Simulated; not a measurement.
**CdS (Greenockite, P6_3mc): from the cell to its phonons**

Wanted: phonon frequencies of CdS (Greenockite, P6_3mc) and what follows from them.

Calculated with an electronic-structure code; DFT PBE, scalar-relativistic, plane waves, PAW; PAW set soft_1.

Report form: the programs' logs are mostly left out.

The database entry behind the starting cell differs from later determinations by our own check (about 0.35 % long), so it need not match the best structure at ambient conditions.

## 1. The structure

The structure is hexagonal, space group P6_3mc (No. 186). The conventional cell has a = 4.150 Å, b = 4.150 Å, c = 6.737 Å, α = 90.00°, β = 90.00°, γ = 120.00°. Nearest to Cd lie 4 S at 2.53 to 2.54 Å. Nearest to S lie 4 Cd at 2.53 to 2.54 Å. Farther neighbours and most contacts between anions are not listed.

## 2. Bringing the structure to rest

The cell and atoms are relaxed, since residual forces and stress would shift the frequencies.

Input file input.yaml:

```yaml
crystal:
  lattice:
    - [4.15, 0.0, 0.0]
    - [-2.075, 3.5940054257, 0.0]
    - [0.0, 0.0, 6.737]
  atoms:
    - { symbol: Cd, position: [0.3333333333, 0.6666666667, 0.0] }
    - { symbol: Cd, position: [0.6666666667, 0.3333333333, 0.5] }
    - { symbol: S, position: [0.3333333333, 0.6666666667, 0.375] }
    - { symbol: S, position: [0.6666666667, 0.3333333333, 0.875] }
kpoints:
  mp_grid: { grid: [9, 9, 4] }
hamiltonian:
  xc: pbe
  pseudopotentials: { kind: paw, paw: { folder: soft_1 } }
scf:
  occupations: { method: gaussian, width: 0.02 }
output:
  forces: true
  stress: true
  eigenvalues: true
relax:
  adjacent_minimum: "off"
  f_tol: 0.005
  max_steps: 80
  cell: { stress_tol: 0.05 }
```

Run with:

```console
$ dft run input.yaml --threads 4 --pin off --max-ram 8192MiB --backend cpu --events-out ev --progress --plain --runs-dir out
```

Run time: 33 s. Hardware: 4 threads of Intel Xeon at 2.50GHz (Skylake/Cascade Lake), shared host; peak memory 0.47 GiB; 98 s of CPU time.

Relaxation path:

```csv
step,energy less that of the first step (eV),largest force component (eV/Å),pressure (GPa),volume (Å³)
1,0.0000,0.0682,2.09,100.48
2,-0.0234,0.0276,-0.02,104.20
3,-0.0236,0.0130,-0.01,104.19
4,-0.0236,0.0002,0.00,104.18
5*,-0.0242,0.0002,0.00,104.18
```

Relaxation steps marked * repeat the geometry before them on a plane-wave basis chosen anew for their cell, so energy and pressure can jump there.

The run keeps the 12 symmetry operations that it works with, so distortions that break them were not tested.

```csv
"conventional cell, symmetrised",before,after,change
a (Å),4.150,4.197,+1.1 %
b (Å),4.150,4.197,+1.1 %
c (Å),6.737,6.829,+1.4 %
volume (Å³/atom),25.12,26.04,+3.7 %
```

Numbers from this step:

```
pressure           : -0.001695 GPa
gap on the k-mesh  : 1.111 eV
volume per atom    : 26.04 Å³
direct gap on mesh : 1.111 eV
```

In this step the volume went from 25.12 to 26.04 Å³/atom.

## 3. Tight relaxation

Phonons need a cell at rest on their own settings, so the relaxation is repeated with tight tolerances on forces and stress, using the mesh and the filling of the phonon run that follows.

input.yaml, the sections that differ from step 2:

```yaml
crystal:
  lattice:
    - [4.1969235528, 0.0, 0.0]
    - [-2.0984617764, 3.6346424145, 0.0]
    - [0.0, 0.0, 6.8293378715]
  atoms:
    - { symbol: Cd, position: [0.3333333333, 0.6666666667, -0.0007940949] }
    - { symbol: Cd, position: [0.6666666667, 0.3333333333, 0.4992059051] }
    - { symbol: S, position: [0.3333333333, 0.6666666667, 0.3757940949] }
    - { symbol: S, position: [0.6666666667, 0.3333333333, 0.8757940949] }
scf:
  occupations: { method: fixed }
relax:
  adjacent_minimum: "off"
  f_tol: 0.001
  max_steps: 60
  cell: { stress_tol: 0.01 }
# kpoints, hamiltonian, output: as in step 2
```

It took 15 s on 4 threads; peak memory 0.46 GiB.

Little changed from the start: no atom moved by 0.005 Å and no cell edge by 0.1 %.

This step gave:

```
pressure : -0.001692 GPa
```

The largest force component left is 0.22 meV/Å and the pressure is -0.002 GPa, within the tolerances set. The cell now holds 26.04 Å³/atom.

## 4. Modes at Γ

The zone centre is the only wavevector solved here; it holds the modes that light can see, as far as symmetry allows. The response to a homogeneous field gives the Born charges and the dielectric tensor.

input.yaml: that of step 3 with these lines changed.

```diff
@@ -18,9 +18,6 @@
 output:
-  forces: true
-  stress: true
   eigenvalues: true
-relax:
-  adjacent_minimum: "off"
-  f_tol: 0.001
-  max_steps: 60
-  cell: { stress_tol: 0.01 }
+phonons:
+  method: dfpt
+  dielectric: true
+  rigid_motions: translations
```

Run time: 3.9 min. Hardware: 4 threads; peak memory 1.4 GiB.

This step gave:

```yaml
sum_rule_residual_before_enforcement: 2.17e-5 eV/Å²
miss_of_the_charge_sum_rule: 0.007055 e
estimated_error_of_the_dielectric_tensor: 0.02508
estimated_error_of_the_born_charges: 0.02402 e
point_group: 6mm
highest_optical_mode_at_the_zone_centre_no_lo_to_term: 280.1 cm⁻¹
lowest_optical_zone_centre_mode: 43.39 cm⁻¹
mean_high_frequency_dielectric_constant: 6.099
largest_born_charge_third_of_the_trace: 2.208 e
mean_static_dielectric_constant: 10.04
top_of_the_zone_centre_spectrum_with_the_field: 280.1 cm⁻¹
```

Without the LO-TO term. Patterns of degenerate modes are one choice out of their space. The modes at Γ (shares of kinetic energy by element, %):

```csv
mode,frequency (cm⁻¹),symmetry,Cd %,S %
1,0.0,acoustic,78,22
2,0.0,acoustic,78,22
3,0.0,acoustic,78,22
4,43.4,E2,84,16
5,43.4,E2,84,16
6,128.8,B1,98,2
7,211.5,A1,22,78
8,219.2,E1,22,78
9,219.2,E1,22,78
10,231.5,E2,16,84
11,231.5,E2,16,84
12,280.1,B1,2,98
```

Displacements in mode 4 (43.4 cm⁻¹), the largest set to 1:
```
Cd1  0.06 -1.00  0.00
Cd2 -0.06  1.00  0.00
S3  -0.05  0.82  0.00
S4   0.05 -0.82  0.00
```

Displacements in mode 7 (211.5 cm⁻¹), the largest set to 1:
```
Cd1  0.00  0.00 -0.29
Cd2  0.00  0.00 -0.29
S3   0.00  0.00  1.00
S4   0.00  0.00  1.00
```

Optical modes at the zone centre, without and with the macroscopic field of the longitudinal modes; each column is sorted by frequency, so a row need not hold one and the same mode. Modes with and without the field, by row:

```csv
rank among optical modes,no field (cm⁻¹),"q along (1, 0, 0) (cm⁻¹)","q along (0, 0, 1) (cm⁻¹)"
1,43.4,43.4,43.4
2,43.4,43.4,43.4
3,128.8,128.8,128.8
4,211.5,211.5,219.2
5,219.2,219.2,219.2
6,219.2,231.5,231.5
7,231.5,231.5,231.5
8,231.5,278.7,276.3
9,280.1,280.1,280.1
```

Born charge (rows field, columns displacement) (e), principal values of the symmetric part by kind of site:

```csv
atom,atoms with these values,low,middle,high,mean
Cd1,2,2.18,2.18,2.27,2.21
S3,2,-2.27,-2.18,-2.18,-2.21
```

In full for S3:

```
-2.18  0.00  0.00
 0.00 -2.18  0.00
 0.00  0.00 -2.27
```

High-frequency dielectric tensor:

```
6.07 0.00 0.00
0.00 6.07 0.00
0.00 0.00 6.16
```

Static dielectric tensor (ions relaxed, fixed cell):

```
 9.81  0.00  0.00
 0.00  9.81  0.00
 0.00  0.00 10.51
```

Transverse modes. Lines of the infrared spectrum (strongest = 100):

```csv
position (cm⁻¹),label,relative intensity
43,E2,0.0
129,B1,0.0
212,A1,54
219,E1,100
232,E2,0.0
280,B1,0.0
```

Before it was imposed, the acoustic sum rule was missed by 2.2e-5 eV/Å² and the charge sum rule by 0.0071 e. Small misses are needed for a sound result but don't prove that mesh and cutoff are converged. The lowest optical mode is real, 43.4 cm⁻¹.

The log warns of the k mesh: “the force constants stand on the 9×9×4 k-mesh, whose period is 9.16 times the interband length at k = (0.0000, 0.0000, 0.0000), direct gap 1.111 eV, under 14: take them and everything formed from them as unconverged”.

## 5. Outcome

```yaml
space_group_after_relaxation_within_0p01_a: P6_3mc
volume_per_atom: 26.0 Å³
gap_on_the_k_mesh: 1.11 eV
highest_optical_mode_at_the_zone_centre_no_lo_to_term: 280 cm⁻¹
top_of_the_zone_centre_spectrum_with_the_field: 280 cm⁻¹
lowest_optical_zone_centre_mode: 43.4 cm⁻¹
mean_high_frequency_dielectric_constant: 6.10
mean_static_dielectric_constant: 10.0
largest_born_charge_third_of_the_trace: 2.21 e
imaginary_modes_at_gamma_the_only_wavevector_solved: none
```

In words: The structure is stable against zone-centre distortions, since no mode there is imaginary; other wavevectors were not solved, so zone-boundary instabilities are untested. Without the field, the optical modes at Γ span 43 to 280 cm⁻¹. No dispersion was computed. The highest mode in this list at Γ, 280.1 cm⁻¹, is mostly motion of S (98 % of the kinetic energy). The macroscopic field leaves the top of the zone-centre spectrum where it is. Lattice motion raises the mean dielectric constant from 6.099 to 10.04. The strongest infrared line is at 219 cm⁻¹. With the field response the log warns that the k mesh is coarse for the force constants too, so the frequencies may not be converged. These are harmonic frequencies at zero temperature: anharmonic shifts, linewidths and thermal expansion are left out.

[Logs are printed without paths, hosts, clocks, repeated set-up lines and the standing remarks that a program may print on its own settings, such as how far it seeks lower states.]

[Hosts, paths, dates, database ids (printed as entryN), source tags and the programs' standing remarks are cut or masked in the printed files.]
